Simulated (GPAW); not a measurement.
**How TiSi2 absorbs and reflects light**

Aim: the dielectric function of TiSi2, and the optical constants that follow from it.

Calculated with GPAW 26.7.0; DFT, LDA, plane-wave PAW (GPAW data sets), scalar-relativistic, RPA, optical limit.

## (1) The starting structure

The structure is orthorhombic, space group Cmcm (No. 63). Conventional cell: a = 3.458 Å, b = 13.243 Å, c = 3.492 Å, α = 90.00°, β = 90.00°, γ = 90.00°. Nearest to Ti lie 10 Si at 2.53 to 2.75 Å. Si has 4 Si at 2.46 Å and 4 Ti at 2.61 Å nearest. Si has 2 Si at 2.33 Å and 6 Ti at 2.53 to 2.75 Å nearest. Farther neighbours are not listed.

As a file:

```cif
data_structure
_symmetry_space_group_name_H-M 'Cmcm'
_symmetry_Int_Tables_number 63
_cell_length_a 3.4581
_cell_length_b 13.2426
_cell_length_c 3.4924
_cell_angle_alpha 90.000
_cell_angle_beta 90.000
_cell_angle_gamma 90.000
_cell_volume 159.93
loop_
_atom_site_label
_atom_site_type_symbol
_atom_site_symmetry_multiplicity
_atom_site_Wyckoff_symbol
_atom_site_fract_x
_atom_site_fract_y
_atom_site_fract_z
_atom_site_occupancy
Ti1 Ti 4 c 0.00000 0.89688 0.25000 1
Si1 Si 4 c 0.50000 0.74969 0.25000 1
Si2 Si 4 c 0.00000 0.55825 0.25000 1
```

## (2) Ground state

First the ground state: is it a metal or has it a gap?

This step: DFT, LDA, plane-wave PAW (GPAW data sets), scalar-relativistic, ground state (GPAW 26.7.0).

gs.py

```python
from ase import Atoms
from ase.dft.bandgap import bandgap
from gpaw import GPAW, PW, FermiDirac

atoms = Atoms(['Ti', 'Ti', 'Si', 'Si', 'Si', 'Si'],
              cell=[[1.729072362900, -6.621298296600, 0.000000000000],
                    [1.729072362900, 6.621298296600, 0.000000000000],
                    [0.000000000000, 0.000000000000, 3.492394896200]],
              scaled_positions=[[0.103118080000, 0.896881920000, 0.250000000000],
                                [0.896881920000, 0.103118080000, 0.750000000000],
                                [0.750314820000, 0.249685180000, 0.250000000000],
                                [0.249685180000, 0.750314820000, 0.750000000000],
                                [0.441748550000, 0.558251450000, 0.250000000000],
                                [0.558251450000, 0.441748550000, 0.750000000000]],
              pbc=[True, True, True])
atoms.calc = GPAW(mode=PW(500), xc='LDA', kpts={'size': (7, 7, 6), 'gamma': True},
                  occupations=FermiDirac(0.05), maxiter=150, txt='gs.txt')
print('energy (eV)', atoms.get_potential_energy())
print('Fermi level (eV)', atoms.calc.get_fermi_level())
print('valence electrons', atoms.calc.get_number_of_electrons())
print('gap (eV)', bandgap(atoms.calc, output=None)[0])
print('direct gap (eV)', bandgap(atoms.calc, direct=True, output=None)[0])
atoms.calc.write('gs.gpw')
```

Command:

```
> OMP_NUM_THREADS=1 python gs.py
```

Numbers of over 12 decimals in the logs are rounded to 6 here.

The program printed:

```text
__  _  _
 | _ |_)|_||  |
 |__||  | ||/\| - 26.7.0

Versions:
  Python: 3.12.14
  ASE:    3.29.0
  Numpy:  2.5.5
  Scipy:  1.18.1
  Libxc:  7.0.0

Input parameters:
  mode=PW(ecut=500.0),
  kpts=MonkhorstPack(size=(7, 7, 6), gamma=True),
  maxiter=150,
  occupations=Occupations(name='fermi-dirac', width=0.05, fixmagmom=False),
  xc=XC(name='LDA')

Diagonalizing LCAO Hamiltonian
Converting LCAO to pw mode

             Si
              Ti
          Si

           Si
       Ti
        Si

Atoms  # Å, Bohr magnetons
|   | symbol |        x |         y |        z |    initial magnetic moments |
| 0 |     Ti | 1.729072 |  5.255747 | 0.873099 | ( 0.0000,  0.0000,  0.0000) |
| 1 |     Ti | 1.729072 | -5.255747 | 2.619296 | ( 0.0000,  0.0000,  0.0000) |
| 2 |     Si | 1.729072 | -3.314818 | 0.873099 | ( 0.0000,  0.0000,  0.0000) |
| 3 |     Si | 1.729072 |  3.314818 | 2.619296 | ( 0.0000,  0.0000,  0.0000) |
| 4 |     Si | 1.729072 |  0.771400 | 0.873099 | ( 0.0000,  0.0000,  0.0000) |
| 5 |     Si | 1.729072 | -0.771400 | 2.619296 | ( 0.0000,  0.0000,  0.0000) |

Unit cell  # Å
| periodic |        x |         y |        z |  lengths |     angles |
|      yes | 1.729072 | -6.621298 | 0.000000 | 6.843339 |  90.000000 |
|      yes | 1.729072 |  6.621298 | 0.000000 | 6.843339 |  90.000000 |
|      yes | 0.000000 |  0.000000 | 3.492395 | 3.492395 | 150.729457 |

Number of symmetries: 4
Symmetry operations  # r_c * U_cc + t_c -> r_c
|   | kind |            matrix            |
| 0 |  E   |  1, 0, 0,  0, 1, 0,  0, 0, 1 |
| 1 |  C2  |  0, 1, 0,  1, 0, 0,  0, 0,-1 |
| 2 |  σ   |  0,-1, 0, -1, 0, 0,  0, 0, 1 |
| 3 |  i   | -1, 0, 0,  0,-1, 0,  0, 0,-1 |

BZ-sampling:
  Number of BZ points: 294
  Number of IBZ points: 88

  Monkhorst-Pack size: [7, 7, 6]
  Monkhorst-Pack shift: [0.0, 0.0, 0.083333]

K-points  # in reciprocal-cell coordinates
|     |                                coordinates |     weight |
|   0 | (  0.00000000,   0.00000000,   0.00000000) | 0.00340136 |
|   1 | (  0.00000000,   0.00000000,   0.16666667) | 0.00680272 |
|   2 | (  0.00000000,   0.00000000,   0.33333333) | 0.00680272 |
|   3 | (  0.00000000,   0.00000000,   0.50000000) | 0.00340136 |
|   4 | (  0.14285714,  -0.14285714,  -0.33333333) | 0.00680272 |
|   5 | (  0.14285714,  -0.14285714,  -0.16666667) | 0.00680272 |
|   6 | (  0.14285714,  -0.14285714,   0.00000000) | 0.00680272 |
|   7 | (  0.14285714,  -0.14285714,   0.16666667) | 0.00680272 |
|   8 | (  0.14285714,  -0.14285714,   0.33333333) | 0.00680272 |
|   9 | (  0.14285714,  -0.14285714,   0.50000000) | 0.00680272 |
| ... |                                            |            |
|  87 | (  0.42857143,   0.42857143,   0.50000000) | 0.00680272 |

Plane wave coefficients: 2056
Cutoff: 500.0 eV

Spin-components: 1 (collinear spins)
Bands:           28
Projectors:      32
Spin-degeneracy: 2
Datatype:        complex128

Parallelization:
  kpt:    1
  domain: 1
  band:   1

Density:
  Valence electrons: 40.0
  Components: 1
  Grid points: [36 36 20]
  Charge: 0.0  # |e|

Potential:
  Grid points: [36 36 20]

species:
  Ti:
    name:    Titanium
    id:
    Z:       22.0
    valence: 12
    core:    10
    charge:  0.0  # [|e|]
    compensation charges:
      type: gauss
      rc: 0.38  # [Å]
      lmax: 2
    cutoffs:
      filter: 2.23  # [Å]
      core: 1.02  # [Å]
    projectors
    | kind |    occ | energy [eV] | rcut [Å] |
    |   3s |  2.000 |     -62.257 |    1.270 |
    |   4s |  2.000 |      -4.593 |    1.270 |
    |   3p |  6.000 |     -38.791 |    1.058 |
    |   4p |  0.000 |      -1.536 |    1.058 |
    |   3d |  2.000 |      -4.463 |    1.058 |
    |    d |        |      22.748 |    1.058 |

    Using partial waves for Ti as LCAO basis

  Si:
    name:    Silicon
    id:
    Z:       14.0
    valence: 4
    core:    10
    charge:  0.0  # [|e|]
    compensation charges:
      type: gauss
      rc: 0.33  # [Å]
      lmax: 2
    cutoffs:
      filter: 1.86  # [Å]
      core: 2.06  # [Å]
    projectors
    | kind |    occ | energy [eV] | rcut [Å] |
    |   3s |  2.000 |     -10.878 |    1.058 |
    |   3p |  2.000 |      -4.162 |    1.058 |
    |    s |        |      16.334 |    1.058 |
    |    p |        |      23.049 |    1.058 |
    |    d |        |       0.000 |    1.058 |

    Using partial waves for Si as LCAO basis

Reference energy: -77782.750851  # eV

eigensolver:
  PPCG
  Converge bands: occupied
  niter=2

density mixing:
  MSR1-Mixer
  Pratt-step length: 0.05
  Maximum mixing coefficient: 0.75
  Old densities: 10
  SVD Regularization: 0.005
  Good broyden scale: 1.0
  Trust region scale: 1.0
  Backstep threshold: 4.0
  History deletion threshold: 6.0
  Fourier metric: weight=20.0, sigma=0.015

occupation numbers:
  Fermi-Dirac:
    width: 0.0500  # eV

poisson solver:
  ecut: 4000.0  # eV

xc functional:
  name: None

convergence criteria:
- Maximum [total energy] change in last 3 cyles: 0.0005 eV / valence electron
- Maximum integral of absolute [dens]ity change: 0.0001 electrons / valence electron
- Maximum integral of absolute [eigenst]ate change: 4e-08 eV^2 / valence electron
maximum number of iterations: 150

SCF iterations
|iter     |      energy | eigst |  dens |
|iter:   1||  -42.737643 | +0.52 |       |
|iter:   2||  -42.754170 | -1.70 | -1.24 |
|iter:   3||  -43.057275 | -0.79 | -1.27 |
|iter:   4||  -42.802267 | -0.48 | -1.38 |
|iter:   5||  -42.626508 | -1.19 | -1.54 |
|iter:   6||  -42.616761 | -2.26 | -1.98 |
|iter:   7||  -42.616981c| -3.81 | -2.49 |
|iter:   8||  -42.616944c| -4.94 | -3.27 |
|iter:   9||  -42.616945c| -6.21 | -3.87 |
|iter:  10||  -42.616945c| -7.56c| -4.42c|

Converged in 10 steps
SCF loop duration: 87.027 s (8.703 s/step)
Energy contributions relative to reference atoms: (reference = -77782.750851)

Energy contributions:
  Kinetic:          59.313055
  Coulomb:         -45.681955
  Zero:             -0.281765
  External:          0.000000
  Xc:              -55.959926
  Entropy:          -0.012708
  Spinorbit:         0.000000
  ----------------------------
  Free energy:     -42.623298
  Extrapolated:    -42.616945

dipole moment: (-0.000009, 0.000000, -0.000010)  # |e|*Ang

Fermi level: 10.644
Eigenvalues  # (at kpt = [0.000, 0.000, 0.000])
| band index |      eig [eV] | occ [0-2] |
|          0 |       -45.422 |     2.000 |
|        ... |               |           |
|         11 |         7.112 |     2.000 |
|         12 |         7.414 |     2.000 |
|         13 |         7.620 |     2.000 |
|         14 |         7.937 |     2.000 |
|         15 |         8.016 |     2.000 |
|         16 |         8.305 |     2.000 |
|         17 |         8.495 |     2.000 |
|         18 |         8.570 |     2.000 |
|         19 |        11.125 |     0.000 |
|         20 |        11.515 |     0.000 |
|         21 |        11.563 |     0.000 |
|         22 |        11.613 |     0.000 |
|         23 |        11.957 |     0.000 |
|         24 |        12.102 |     0.000 |
|         25 |        12.921 |     0.000 |
|         26 |        13.783 |     0.000 |
|         27 |        14.025 |     0.000 |

No gap
No difference between direct/indirect transitions

--- standard output ---
energy (eV) -42.616945
Fermi level (eV) 10.643563
valence electrons 40.0
gap (eV) 0.0
direct gap (eV) 0.0
```

Elapsed: 95 s, on 1 thread of Intel Xeon Platinum 8488C (Sapphire Rapids), shared host; peak memory 0.29 GiB.

This step gave:

- energy: -42.62 eV
- Fermi energy: 10.64 eV
- electrons: 40

There are states at the Fermi level within the smearing, so the occupations stay smeared and the carriers get a Drude term.

## (3) Bands for the response

At the fixed density, many empty bands are solved on the mesh of the response, since the spectrum sums over them.

This step: DFT, LDA, plane-wave PAW (GPAW data sets), scalar-relativistic, bands at fixed density (GPAW 26.7.0).

nscf.py

```python
from ase.dft.bandgap import bandgap
from gpaw import GPAW, FermiDirac

calc = GPAW('gs.gpw').fixed_density(kpts={'size': (9, 9, 9), 'gamma': True}, nbands=63, convergence={'bands': 57},
                                    occupations=FermiDirac(0.05), txt='nscf.txt')
print('gap (eV)', bandgap(calc, output=None)[0])
print('direct gap (eV)', bandgap(calc, direct=True, output=None)[0])
print('top band over the Fermi level (eV)', min(calc.get_eigenvalues(kpt=k)[56] for k in range(len(calc.get_ibz_k_points()))) - calc.get_fermi_level())
calc.write('full.gpw', mode='all')
```

Command:

```
> OMP_NUM_THREADS=1 python nscf.py
```

The program printed:

```text
Diagonalizing LCAO Hamiltonian
Converting LCAO to pw mode
convergence criteria:
- Maximum integral of absolute [eigenst]ate change: 4e-08 eV^2 / valence electron
maximum number of iterations: 150

SCF iterations
|iter     |      energy | eigst |  dens |
|iter:   1||             | +2.82 |       |
|iter:   2||             | +1.77 |       |
|iter:   3||             | +0.52 |       |
|iter:   4||             | -0.55 |       |
|iter:   5||             | -1.46 |       |
|iter:   6||             | -2.37 |       |
|iter:   7||             | -3.27 |       |
|iter:   8||             | -4.22 |       |
|iter:   9||             | -5.11 |       |
|iter:  10||             | -6.03 |       |
|iter:  11||             | -6.83 |       |
|iter:  12||             | -7.48c|       |
SCF steps: 12
  __  _  _
 | _ |_)|_||  |
 |__||  | ||/\| - 26.7.0

Versions:
  Python: 3.12.14
  ASE:    3.29.0
  Numpy:  2.5.5
  Scipy:  1.18.1
  Libxc:  7.0.0

Input parameters:
  mode=PW(ecut=500.0),
  convergence={'bands': 57},
  gpts=array([36, 36, 20]),
  kpts=MonkhorstPack(size=(9, 9, 9), gamma=True),
  maxiter=150,
  nbands=63,
  occupations=Occupations(name='fermi-dirac', width=0.05, fixmagmom=False),
  parallel={},
  xc=XC(name='LDA')

--- standard output ---
gap (eV) 0.0
direct gap (eV) 0.0
top band over the Fermi level (eV) 20.454728
```

The job ended after 9.2 min (1 thread; peak memory 0.74 GiB).

## (4) Spectrum

The spectrum is a sum over vertical transitions between filled and empty bands at the fixed density, so many empty bands are needed.

This step: DFT, LDA, plane-wave PAW (GPAW data sets), scalar-relativistic, RPA, optical limit (GPAW 26.7.0).

df.py

```python
from gpaw.response.df import DielectricFunction

df = DielectricFunction('full.gpw', frequencies={'type': 'nonlinear', 'domega0': 0.03, 'omega2': 8},
                        ecut=50,
                        eta=0.15,
                        nbands=57,
                        rate=0.05,
                        txt='df.txt')
for direction in ['x', 'y', 'z']:
    df.get_dielectric_function(xc='RPA', direction=direction, filename=f'df_{direction}.csv')
```

Command:

```
> OMP_NUM_THREADS=1 python df.py
```

The program printed:

```text
Using integrator: PointIntegrator
NonLinearFrequencyDescriptor(from 0.000 to 79.533 eV, 519 points)
Nonperiodic BCs:  [False False False]
Using integrator: PointIntegrator
NonLinearFrequencyDescriptor(from 0.000 to 79.533 eV, 519 points)
Nonperiodic BCs:  [False False False]
Using integrator: PointIntegrator

Calculating chi0 body with:
    Ground state adapter containing:
    Number of spins: 1
    Number of kpoints: 729
    Number of irreducible kpoints: 205
    Number of completely occupied states: 18
    Number of partially occupied states: 22

    Linear response parametrization:
    q_c: [0.0, 0.0, 0.0]
    Number of frequency points: 519
    Planewave cutoff: 50.0
    Number of bands: 57
    Number of planewaves: 59
    Broadening (eta): 0.15

Integrating chi0 body.

Symmetries of q_c:
    Direct symmetries (Uq -> q): 4
    Indirect symmetries (TUq -> q): 0
In total 4 allowed symmetries.

205 groups of equivalent kpoints. 71.879287% reduction.

Integral kind: spectral function

Calculating chi0 optical extensions with:
    Ground state adapter containing:
    Number of spins: 1
    Number of kpoints: 729
    Number of irreducible kpoints: 205
    Number of completely occupied states: 18
    Number of partially occupied states: 22

    Linear response parametrization:
    Number of frequency points: 519
    Planewave cutoff: 50.0
    Number of bands: 57
    Number of planewaves: 59
    Broadening (eta): 0.15
Integrating chi0 head and wings.

Symmetries of q_c:
    Direct symmetries (Uq -> q): 4
    Indirect symmetries (TUq -> q): 0
In total 4 allowed symmetries.

205 groups of equivalent kpoints. 71.879287% reduction.

Integral kind: spectral function wings

Calculating drude chi0 with:
    Number of frequency points:519
    Plasma frequency decay rate: 0.05 eV

    Ground state adapter containing:
    Number of spins: 1
    Number of kpoints: 729
    Number of irreducible kpoints: 205
    Number of completely occupied states: 18
    Number of partially occupied states: 22

Symmetries of q_c:
    Direct symmetries (Uq -> q): 4
    Indirect symmetries (TUq -> q): 0
In total 4 allowed symmetries.

205 groups of equivalent kpoints. 71.879287% reduction.

Integral kind: intraband
Plasma frequency:
[[3.35+0.j 0.  +0.j 0.  +0.j]
 [0.  +0.j 2.14+0.j 0.  +0.j]
 [0.  +0.j 0.  +0.j 3.24-0.j]]
```

Wall time 2.6 min (1 thread); peak memory 0.38 GiB.

The Im ε has structure finer than the step of the table below, so its rows give means over 0.5 eV, whole bins alone (the curve runs from 0.305 to 14.0 eV). Peaks (eV: height): E ∥ x 1.18: 29.0; E ∥ y 1.01: 28.3, 1.70: 28.6, 2.36: 27.5, 5.42: 19.8; E ∥ z 1.52: 21.6, 4.07: 24.9.

Sum at mesh points, not converged in k. The Im ε by photon energy; means over each step:

```csv
photon energy (eV),E ∥ x,E ∥ y,E ∥ z
1.0,26.0,26.0,19.8
1.5,24.7,27.0,20.6
2.0,20.1,25.5,17.7
2.5,21.6,25.1,16.3
3.0,19.4,20.8,15.2
3.5,17.9,16.4,17.3
4.0,18.7,15.4,23.1
4.5,16.6,13.9,19.8
5.0,15.6,16.3,18.0
5.5,14.6,18.5,17.4
6.0,12.8,14.5,14.2
6.5,10.1,11.8,10.9
7.0,8.13,9.19,8.58
7.5,6.37,5.97,6.37
8.0,4.59,4.09,4.44
8.5,3.96,3.09,3.33
9.0,3.16,2.47,2.56
9.5,2.27,1.98,1.94
10.0,1.72,1.64,1.52
10.5,1.43,1.32,1.22
11.0,1.18,1.14,1.07
11.5,0.993,0.974,0.956
12.0,0.877,0.860,0.768
12.5,0.809,0.724,0.661
13.0,0.710,0.584,0.545
13.5,0.538,0.497,0.443
```

Values under 1 per cm are given as 1; sum at mesh points, not converged in k. Table of absorption coefficient by photon energy:

```csv
photon energy (eV),E ∥ x (1/cm),E ∥ y (1/cm),E ∥ z (1/cm)
0.492,2.8e5,1.0e5,2.2e5
1.010,2.7e5,2.6e5,2.4e5
1.486,4.6e5,4.0e5,3.6e5
1.985,4.9e5,5.5e5,4.4e5
2.508,7.0e5,8.0e5,5.4e5
3.018,8.5e5,9.3e5,6.1e5
3.510,9.2e5,9.8e5,7.5e5
3.980,1.2e6,1.1e6,1.2e6
4.516,1.3e6,1.1e6,1.4e6
4.981,1.4e6,1.3e6,1.6e6
5.515,1.7e6,1.9e6,1.9e6
6.021,1.9e6,2.0e6,2.0e6
6.494,2.1e6,2.1e6,2.2e6
6.985,2.0e6,2.3e6,2.2e6
7.496,2.2e6,2.3e6,2.2e6
8.026,2.1e6,2.2e6,2.2e6
8.516,2.1e6,2.1e6,2.1e6
9.023,2.1e6,2.1e6,2.1e6
9.483,2.1e6,2.0e6,2.0e6
10.026,2.0e6,2.0e6,2.0e6
10.519,1.9e6,1.9e6,1.9e6
11.029,1.9e6,1.9e6,1.8e6
11.479,1.8e6,1.8e6,1.8e6
12.023,1.8e6,1.8e6,1.8e6
12.504,1.7e6,1.8e6,1.8e6
13.000,1.7e6,1.7e6,1.7e6
13.512,1.7e6,1.6e6,1.6e6
```

(Continued in part 2 of 2.)

[Machine, clock and banner lines and Python warnings are left out of the logs.]

[Logs are printed without paths, hosts, clocks, repeated set-up lines and the standing remarks that a program may print on its own settings, such as how far it seeks lower states.]

[Hosts, paths, dates, database ids (printed as entryN), source tags and the programs' standing remarks are cut or masked in the printed files.]
